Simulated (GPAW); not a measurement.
An input for GPAW 26.7.0 (NaF (Villiaumite)):

```python
import json
import numpy as np
from gpaw.mpi import world
from gpaw.response.g0w0 import G0W0

gw = G0W0('full.gpw',
    filename='gw',
    kpts=[0],
    bands=(5, 9),
    ecut=175,
    nbands=129,
    integrate_gamma='WS',
    ppa=True)
gw.calculate()
res = {mode: {k: v for k, v in r.items() if k != 'sigma_eskwn'}
       for mode, r in gw.all_results.items()}

if world.rank == 0:
    with open('result.json', 'w') as f:
        json.dump(res, f, default=lambda x: x.tolist())
```

The database entry behind the starting cell differs from later determinations by our own check (0.1 to 0.3 % short, probably kX units), so it need not match the best structure at ambient conditions.

```sh
mpirun -n 4 gpaw python run.py
```

The stored states that it reads are on a 6×6×6 mesh. It takes space group Fm-3m (No. 225, cubic). Conventional cell: a = 4.620 Å, b = 4.620 Å, c = 4.620 Å, α = 90.00°, β = 90.00°, γ = 90.00°. Nearest to Na lie 6 F at 2.31 Å. F has 6 Na at 2.31 Å nearest. Farther neighbours and most contacts between anions are not listed.

Question: How long will it take on 4 MPI ranks of Arm Neoverse V2, shared host, and how much memory?

It took 59 s; on shared hardware allow 29 s to 2 min. Peak host memory was 1.1 GiB.

The screening grows as filled bands × empty bands × pairs of k points, times the square of the screening basis for the matrix.

[Paths, hosts, dates, memory and timing lines, banners, echoed tables and standing remarks are left out of the program output.]

[Logs are printed without paths, hosts, clocks, repeated set-up lines and the standing remarks that a program may print on its own settings, such as how far it seeks lower states.]

[Runs of the session that timed out or met a known fault of the program may be left out.]

[Hosts, paths, dates, database ids (printed as entryN), source tags and the programs' standing remarks are cut or masked in the printed files.]
